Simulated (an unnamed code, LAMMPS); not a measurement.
**Free surface of aqueous Mg2+ and triflate, 2.6 mol of salt per kg of water, from a frame at 280 K (80 atoms): geometry optimisation**

Wanted: the relaxed structure of free surface of aqueous Mg2+ and triflate, 2.6 mol of salt per kg of water, from a frame at 280 K (80 atoms) and its electronic structure.

Program: the unnamed code. Level of theory: Kohn-Sham DFT, r2SCAN+D4, PAW (set soft_2), plane waves. Results are calculated unless marked as measured.

## 1. The structure

The cell holds 80 atoms: 27 O, 2 S, 2 C, 6 F, 42 H and 1 Mg. Cell: a = 9.574 Å, b = 9.574 Å, c = 21.246 Å, α = 90.0°, β = 90.0°, γ = 90.0°. 21 H2O, 1 Mg2+, 2 triflate placed at random, at 1.37 g/cm³, as a film with 12 Å of vacuum; overlaps pushed apart, then 10 ps at 320 K with divalent ions of Li, Roberts, Chakravorty and Merz (J. Chem. Theory Comput. 9, 2733 (2013)); MMFF94 bonds, angles, torsions, charges and radii (Halgren, J. Comput. Chem. 17, 490 (1996)) in harmonic and 12-6 forms; SPC/E water (Berendsen, Grigera and Straatsma, J. Phys. Chem. 91, 6269 (1987)). Snapshot after 20 ps at 280 K and fixed volume. Vacuum lies along c.

Before any run, some limits are plain. The network of contacts between molecules at the start is that of the classical potential that made the cell. The Brillouin zone is sampled at Γ only, in a cell whose shortest periodic width is 10 Å.

## 2. Making the structure

A classical potential supplies the starting structure, since it reaches far longer times than DFT.

This step: classical MD, divalent ions of Li, Roberts, Chakravorty and Merz (J. Chem. Theory Comput. 9, 2733 (2013)); MMFF94 bonds, angles, torsions, charges and radii (Halgren, J. Comput. Chem. 17, 490 (1996)) in harmonic and 12-6 forms; SPC/E water (Berendsen, Grigera and Straatsma, J. Phys. Chem. 91, 6269 (1987)) (LAMMPS 22 Jul 2025 - Update 4).

Contents of in.lmp:

```
# free surface of aqueous Mg2+ and triflate, 2.6 mol of salt per kg of water
units real
atom_style full
boundary p p p
bond_style harmonic
angle_style harmonic
dihedral_style opls
improper_style harmonic
special_bonds lj 0 0 0.5 coul 0 0 0.75
read_data data.lmp
neigh_modify delay 0 every 1 check yes one 4000
comm_modify cutoff 12.0
timestep 0.5
thermo_style custom step time temp pe press density
thermo_modify norm yes
# push overlapping molecules apart
pair_style soft 2.6
pair_coeff * * 0.0
variable a equal ramp(1,60)
fix ad all adapt 1 pair soft a * * v_a
velocity all create 320 383385 mom yes dist gaussian
fix lim all nve/limit 0.03
fix lan all langevin 320 320 50 383386 zero yes
thermo 1000
run 3000 post no
unfix ad
pair_style lj/cut/coul/long 8.6
pair_modify mix arithmetic
pair_coeff 1 1 0.0763 3.0960   # O
pair_coeff 2 2 0.2681 3.4180   # S
pair_coeff 3 3 0.0678 3.3680   # C
pair_coeff 4 4 0.0801 2.5590   # F
pair_coeff 5 5 0.1553 3.1660   # O
pair_coeff 6 6 0.0000 1.0000   # H
# [... 20 lines left out ...]
compute msd all msd com yes
thermo 5000
fix md all nvt temp 280 280 100
run 20000 post no
print "== T280: mean square displacement over the hold $(c_msd[4]:%.2f) A^2"
unfix md
uncompute msd
write_dump all custom T280.dump id type xs ys zs modify sort id
```

Started as:

```bash
$ lmp -in in.lmp -log none -nocite
```

Output:

```text
LAMMPS (22 Jul 2025 - Update 4)
Reading data file ...
  orthogonal box = (0 0 0) to (9.57386 9.57386 21.24624)
  80 atoms
  orthogonal box = (0 0 0) to (9.57386 9.57386 21.24624)
  56 bonds
  45 angles
  18 dihedrals
WARNING: Bond/angle/dihedral extent > half of periodic box length
   Step          Time           Temp          PotEng         Press         Density
         0   0              320            0.39246078    -3298.1928      0.59752173
      1000   500            309.37946      0.66357594    -682.35336      0.59752173
      2000   1000           337.56754      0.74186153     5875.4181      0.59752173
[... 47 lines left out ...]
WARNING: Bond/angle/dihedral extent > half of periodic box length
   Step          Time           Temp          PotEng         Press         Density
[... 2 lines left out ...]
     25000   24000          297.54611     -5.7047732      602.63076      0.59752173
     30000   29000          293.44454     -5.7041374     -1646.327       0.59752173
     35000   34000          275.48248     -5.6048354     -1626.1791      0.59752173
     37000   36000          254.01976     -5.6268284     -507.98386      0.59752173
WARNING: Bond/angle/dihedral extent > half of periodic box length
== T280: mean square displacement over the hold 6.43 A^2
```

The input also reads data.lmp (atoms, bonds and types; not printed here).

## 3. Single point at the start

A single point comes first, to see the forces before anything moves.

Contents of input.yaml:

```yaml
crystal:
  lattice:
    - [9.57386, 0.0, 0.0]
    - [0.0, 9.57386, 0.0]
    - [0.0, 0.0, 21.24624]
  atoms:
    - { symbol: O, position: [0.8014, 0.51606, 0.57209] }
    - { symbol: S, position: [0.92488, 0.43726, 0.5905] }
    - { symbol: O, position: [0.0305, 0.51829, 0.6231] }
    - { symbol: O, position: [0.98587, 0.37064, 0.53674] }
    - { symbol: C, position: [0.86385, 0.28828, 0.64555] }
    - { symbol: F, position: [0.97275, 0.22156, 0.67151] }
    - { symbol: F, position: [0.78426, 0.18706, 0.6205] }
    - { symbol: F, position: [0.79227, 0.34171, 0.69514] }
    - { symbol: O, position: [0.5749, 0.43213, 0.40234] }
    - { symbol: S, position: [0.45789, 0.45037, 0.35718] }
    - { symbol: O, position: [0.36249, 0.55055, 0.38291] }
    - { symbol: O, position: [0.38527, 0.32101, 0.33993] }
    - { symbol: C, position: [0.53825, 0.52634, 0.28429] }
    - { symbol: F, position: [0.65339, 0.45137, 0.26307] }
    - { symbol: F, position: [0.5871, 0.65554, 0.29442] }
    - { symbol: F, position: [0.44392, 0.5345, 0.23473] }
    - { symbol: O, position: [0.05071, 0.78733, 0.62979] }
    - { symbol: H, position: [0.95187, 0.81021, 0.64099] }
    - { symbol: H, position: [0.06412, 0.68377, 0.63085] }
    - { symbol: O, position: [0.94977, 0.75393, 0.31033] }
    - { symbol: H, position: [0.87969, 0.78457, 0.34238] }
    - { symbol: H, position: [0.90011, 0.71716, 0.27238] }
    - { symbol: O, position: [0.21979, 0.82786, 0.36809] }
    - { symbol: H, position: [0.12882, 0.85106, 0.34746] }
    - { symbol: H, position: [0.28494, 0.90902, 0.36409] }
    - { symbol: O, position: [0.325, 0.02218, 0.50699] }
    - { symbol: H, position: [0.3968, 0.09483, 0.51683] }
    - { symbol: H, position: [0.23036, 0.06631, 0.50599] }
    - { symbol: O, position: [0.52892, 0.1838, 0.54308] }
    - { symbol: H, position: [0.52118, 0.28311, 0.55724] }
    - { symbol: H, position: [0.61929, 0.17023, 0.52029] }
    - { symbol: O, position: [0.2116, 0.50883, 0.499] }
    - { symbol: H, position: [0.28749, 0.46728, 0.52537] }
    - { symbol: H, position: [0.11882, 0.47555, 0.51456] }
    - { symbol: O, position: [0.62183, 0.63353, 0.49869] }
    - { symbol: H, position: [0.62912, 0.56615, 0.46288] }
    - { symbol: H, position: [0.66422, 0.59117, 0.53724] }
    - { symbol: O, position: [0.7062, 0.03968, 0.41552] }
    - { symbol: H, position: [0.60636, 0.04684, 0.40208] }
    - { symbol: H, position: [0.74313, 0.13506, 0.42507] }
    - { symbol: O, position: [0.26641, 0.44589, 0.68744] }
    - { symbol: H, position: [0.19014, 0.49141, 0.66267] }
    - { symbol: H, position: [0.22581, 0.37104, 0.7147] }
    - { symbol: O, position: [0.80998, 0.79495, 0.41872] }
    - { symbol: H, position: [0.77435, 0.89282, 0.41519] }
    - { symbol: H, position: [0.75121, 0.74184, 0.44939] }
    - { symbol: O, position: [0.38082, 0.76011, 0.4744] }
    - { symbol: H, position: [0.4685, 0.70821, 0.48476] }
    - { symbol: H, position: [0.37942, 0.85078, 0.49777] }
    - { symbol: O, position: [0.08044, 0.76881, 0.47965] }
    - { symbol: H, position: [0.09086, 0.79685, 0.52475] }
    - { symbol: H, position: [0.97983, 0.77456, 0.46727] }
    - { symbol: O, position: [0.76322, 0.83063, 0.66817] }
    - { symbol: H, position: [0.71221, 0.91639, 0.65426] }
    - { symbol: H, position: [0.6947, 0.75375, 0.67604] }
    - { symbol: O, position: [0.06068, 0.14184, 0.46891] }
    - { symbol: H, position: [0.03805, 0.22107, 0.49784] }
    - { symbol: H, position: [0.9805, 0.07494, 0.46786] }
    - { symbol: O, position: [0.43555, 0.45448, 0.58957] }
    - { symbol: H, position: [0.50281, 0.53354, 0.59483] }
    - { symbol: H, position: [0.38535, 0.43791, 0.63016] }
    - { symbol: O, position: [0.29732, 0.85389, 0.67015] }
    - { symbol: H, position: [0.20091, 0.83022, 0.65551] }
    - { symbol: H, position: [0.31246, 0.95692, 0.6665] }
    - { symbol: O, position: [0.0643, 0.55357, 0.38375] }
    - { symbol: H, position: [0.02079, 0.61383, 0.35068] }
    - { symbol: H, position: [0.08382, 0.45896, 0.36585] }
    - { symbol: O, position: [0.53356, 0.66487, 0.66821] }
    - { symbol: H, position: [0.49317, 0.58852, 0.69468] }
    - { symbol: H, position: [0.46434, 0.74263, 0.66441] }
    - { symbol: O, position: [0.12529, 0.30206, 0.34371] }
    - { symbol: H, position: [0.08942, 0.24036, 0.37808] }
    - { symbol: H, position: [0.22972, 0.30233, 0.34445] }
    - { symbol: O, position: [0.41274, 0.06703, 0.37812] }
    - { symbol: H, position: [0.36968, 0.08495, 0.42023] }
    - { symbol: H, position: [0.43364, 0.15808, 0.35706] }
    - { symbol: O, position: [0.7845, 0.3028, 0.45011] }
    - { symbol: H, position: [0.69597, 0.34089, 0.43196] }
    - { symbol: H, position: [0.84716, 0.38179, 0.4624] }
    - { symbol: Mg, position: [0.22104, 0.66411, 0.428] }
kpoints:
  mp_grid: { grid: [1, 1, 1] }
hamiltonian:
  xc: r2scan
  dispersion: d4
scf:
  occupations: { method: fixed }
output:
  forces: true
  populations: true
  dos:
    method: { smearing: { sigma: 0.1 } }
    de: 0.1
    projected: { site_lists: { C: [C], F: [F], H: [H], Mg: [Mg], O: [O] } }
  eigenvalues: true
```

Started as:

```bash
$ dft run input.yaml --threads 4 --pin off --max-ram 8192MiB --backend cpu --events-out ev --progress --plain --runs-dir out
```

Output:

```text
Engine: dft, x86_64-unknown-linux-gnu
Pseudopotentials: kind: paw
Pseudopotential: O, paw, valence charge 6, recommended cutoff 500 eV (meta_gga), O.paw
Pseudopotential: S, paw, valence charge 6, recommended cutoff 500 eV (meta_gga), S.paw
Pseudopotential: C, paw, valence charge 4, recommended cutoff 500 eV (meta_gga), C.paw
Pseudopotential: F, paw, valence charge 7, recommended cutoff 500 eV (meta_gga), F.paw
Pseudopotential: H, paw, valence charge 1, recommended cutoff 500 eV (meta_gga), H.paw
Pseudopotential: Mg, paw, valence charge 10, recommended cutoff 500 eV (meta_gga), Mg.paw
[... 6 lines on functional and potentials left out ...]
Crystal: 80 atoms, lattice volume = 1947.405 Å³
Basis set: ecut = 500 eV, 49361 PW (Γ), exchange–correlation on 288×288×640 points (64 copies of the dense FFT grid, shifted against one another)
Bands: 218, of which v1, the nominal top of the filled ones, is band 138 counted from 1 (137 counted from 0)
Symmetry: 1 space group operations
Space group: P1 (ITA 1), of the structure as read, at distance tolerance 1.2e-4 Å
k-points: 1
[... 18 lines on functional and potentials left out ...]
Initial density: superposition of atomic densities (neutral atoms: chi_scale 0, normalization atom), corrected by the library's trained network
Initial wavefunctions: pseudopotential atomic-orbital guess
Functional: x = r2scan, c = r2scan; τ floored in thin density (d = 2e-4 eV/Å³)
SCF iter   1: F=—  HF=-25125.164372 eV  |F-HF|=—  |Δ(HF+E_count)|=         —  Δρ=5.86e-3  dr2=8.66e-1  dr2_τ=4.33e0  ethr=1.77e-3  ⟨swp⟩=5.0  Hψ=845  notcnv=0  defer=78
preconditioner: auto → Resta (q_TF=auto, 1.970 Å⁻¹)  ε∞=1.6  [insulator: Δε(μ)=5.558 eV  Ē_g=17.041 eV  n_scr=240 (ndim 8)  ℏωp=13.4 eV  f_vac=0.618  ε∞_Penn≈1.6  vacuum switching on, ρ_ref=2.1e-2 e/Å³]
SCF iter   2: F=—  HF=-25124.388531 eV  |F-HF|=—  |Δ(HF+E_count)|=   7.76e-1  Δρ=3.44e-3  dr2=9.98e-2  dr2_τ=3.36e-2  ethr=3.14e-4  ⟨swp⟩=3.0  Hψ=395  notcnv=0  defer=78
SCF iter   3: F=—  HF=-25124.379980 eV  |F-HF|=—  |Δ(HF+E_count)|=   8.55e-3  Δρ=1.43e-3  dr2=2.09e-2  dr2_τ=2.17e-3  ethr=3.62e-5  ⟨swp⟩=3.0  Hψ=283  notcnv=0  defer=78
SCF iter   4: F=—  HF=-25124.384744 eV  |F-HF|=—  |Δ(HF+E_count)|=   4.76e-3  Δρ=6.45e-4  dr2=5.42e-3  dr2_τ=6.93e-4  ethr=7.58e-6  ⟨swp⟩=3.0  Hψ=279  notcnv=0  defer=78
SCF iter   5: F=—  HF=-25124.385845 eV  |F-HF|=—  |Δ(HF+E_count)|=   1.10e-3  Δρ=1.38e-4  dr2=1.87e-4  dr2_τ=4.63e-5  ethr=1.96e-6  ⟨swp⟩=2.0  Hψ=276  notcnv=0  defer=78
SCF iter   6: F=—  HF=-25124.386041 eV  |F-HF|=—  |Δ(HF+E_count)|=   1.96e-4  Δρ=4.93e-5  dr2=2.83e-5  dr2_τ=4.77e-6  ethr=6.77e-8  ⟨swp⟩=3.0  Hψ=296  notcnv=0  defer=78
SCF iter   7: F=—  HF=-25124.386839 eV  |F-HF|=—  |Δ(HF+E_count)|=   7.98e-4  Δρ=2.09e-5  dr2=5.86e-6  dr2_τ=1.08e-6  ethr=1.03e-8  ⟨swp⟩=2.0  Hψ=346  notcnv=0  defer=76
SCF iter   8: F=—  HF=-25124.386843 eV  |F-HF|=—  |Δ(HF+E_count)|=   3.85e-6  Δρ=5.44e-6  dr2=3.35e-7  dr2_τ=6.97e-8  ethr=2.12e-9  ⟨swp⟩=3.0  Hψ=288  notcnv=0  defer=76
SCF iter   9: F=-25124.386843 eV  HF=-25124.386843 eV  |F-HF|=7.20e-8  |Δ(HF+E_count)|=   5.58e-7  Δρ=2.12e-6  dr2=5.59e-8  dr2_τ=1.13e-8  ethr=3.62e-11  ⟨swp⟩=22.0  Hψ=1823  notcnv=0
SCF 1 converged in 9 iterations: F = -25124.386843 eV  dr2 = 5.59e-8
  greatest PAW one-centre occupation: 1.000 electrons in one spin orbital (limit 2), on the Mg atom at site 79 (counted from 0), in its partial waves of l = 0
SCF converged after 9 iterations
Free energy (F): -25124.386843 eV
Harris-Foulkes:  -25124.386843 eV  (|F-HF|=7.20e-8)
Internal energy: -25124.386843 eV  (E = F + TS)
E sigma→0 (E₀):  -25124.386843 eV
Fermi energy:    -4.850228 eV
--- Per-component energies (eV) ---
  E_band       = -3961.053145
  E_kinetic    = 7051.779659
  E_local      = -107218.358803  (includes V_loc(G=0)·N_el)
  E_nonlocal   = 1988.055187
  E_hartree    = 49935.829683
  E_xc         = -3108.918026
  E_vxc        = -4435.810814  (∫ρ·V_xc dr)
  E_paw        = -7289.666069  (= ΣΔE_a)
  E_vpaw       = -1526.486061  (= ΣTr[D̂ρ^β])
  E_aug_tail   = 0.016519  (compensation charges beyond the density's cutoff)
  E_vtau       = 308.100292  (kinetic-family band-sum trace: ∫τ·v_τ [+ j·A + Jᵃ·Aᵃ] dr)
  E_ewald      = 33519.404629
  E_disp       = -1.183580  (pairwise vdW)
  E_core_change = -1.346043  (= ΣΔE_core)
  E_smearing   = -0.000000  (= −TS)
  E_closure    = -0.000000  (closes the sum)
  Σ components = -25124.386843   (vs F -25124.386843, Δ=0.00e0)
--- Forces (eV/Å), atoms counted from 1 ---
  atom   1  O      0.58120583    -0.79777103     1.33218408
  atom   2  S     -1.60195649     1.24746102    -0.20881182
  atom   3  O     -0.32109406    -0.73937356     0.98101102
  atom   4  O      0.61146007    -1.46024849    -0.90054211
  atom   5  C     -0.27101309    -0.55039005     1.71371115
  atom   6  F      0.53332335     0.42381043    -0.54201961
  atom   7  F      0.26665410     1.02435463    -0.60224215
  atom   8  F      0.15728382     0.29458058    -0.98863968
  atom   9  O     -0.99809483     0.13917601    -1.91721357
  atom  10  S      0.53911663    -0.98136368     2.37758452
  atom  11  O      0.08941158     0.68667782    -1.05753790
  atom  12  O      1.95946892     1.03203152    -0.75112770
  atom  13  C      1.01698982     0.41568382    -2.63000139
  atom  14  F     -1.90355765     0.42802467     0.92669485
[...]
atom  79  H     -1.09438881    -1.34802742    -0.54620379
  atom  80  Mg    -0.06846751    -0.13558646     0.76822636
  max |Σ_I F_I| component: 2.24e-4 eV/Å
--- Band table (eV) ---
  k-point 0: bands = ["-79.1281", "-44.2779", "-44.2455", "-44.2120", [... 202 levels ...], "6.5235", "6.6030", "6.6373", "6.6787", "6.7772", "6.8492", "6.9162", "6.9540", "7.0760", "7.0967", "7.1172", "7.1508"]
--- Löwdin populations: 80 sites ---
  site symbol       q [e]
     0      O      6.7596
     1      S      3.6501
     2      O      6.7462
[...]
79     Mg      8.3564
  spilling = 0.012300 (of n_electrons = 276.000000)
```

Wall time 18 s (4 threads of AMD EPYC 9R45, shared host); peak memory 4.6 GiB; 69 s of CPU time.

Reading the cycles: dr2 is the Hartree energy of the density residual (eV), the measure of convergence; HF is the Harris–Foulkes estimate of the energy, which meets the free energy F at convergence.

The run gave:

```
free energy                                      : -25124.3868 eV
free energy per atom                             : -314.0548 eV/atom
SCF cycles                                       : 9
r.m.s. force component                           : 0.8394 eV/Å
longest force                                    : 2.85 eV/Å
Fermi energy                                     : -4.85 eV
gap (highest filled to lowest empty level) : 5.558 eV
spilling of the projection                       : 0.0123
```

The r.m.s. force component of 0.84 eV/Å sets the starting point.

Neighbours are counted within 1.21 Å (H-O), 1.88 Å (O-S), 2.52 Å (O-Mg), 1.62 Å (F-C), 2.21 Å (C-S).

Length of the force by element and coordination:

```
element  coordination  atoms  mean length of the force (eV/Å)  spread   least   most
      C           all      2                             2.34   0.515    1.82   2.85
      F           all      6                             1.42   0.572   0.871   2.27
      H           all     42                             1.33   0.416  0.0793   2.01
     Mg           all      1                            0.783       0   0.783  0.783
      O           all     27                             1.29   0.438   0.655   2.34
      O             1      5                             1.85   0.378    1.27   2.34
      O             2     17                             1.11   0.274   0.655   1.54
      O             3      5                             1.35   0.460   0.959   1.99
      S           all      2                             2.33   0.293    2.04   2.63
```

(Part 1 of 4 ends here.)

[Logs are printed without paths, hosts, clocks, repeated set-up lines and the standing remarks that a program may print on its own settings, such as how far it seeks lower states.]

[Hosts, paths, dates, database ids (printed as entryN), source tags and the programs' standing remarks are cut or masked in the printed files.]

[The MMFF94 radii named for the starting cell were scaled by 0.96; in molecules described by MMFF94, hydrogen bound to N, O or S took a small fixed 12-6 site in their place.]
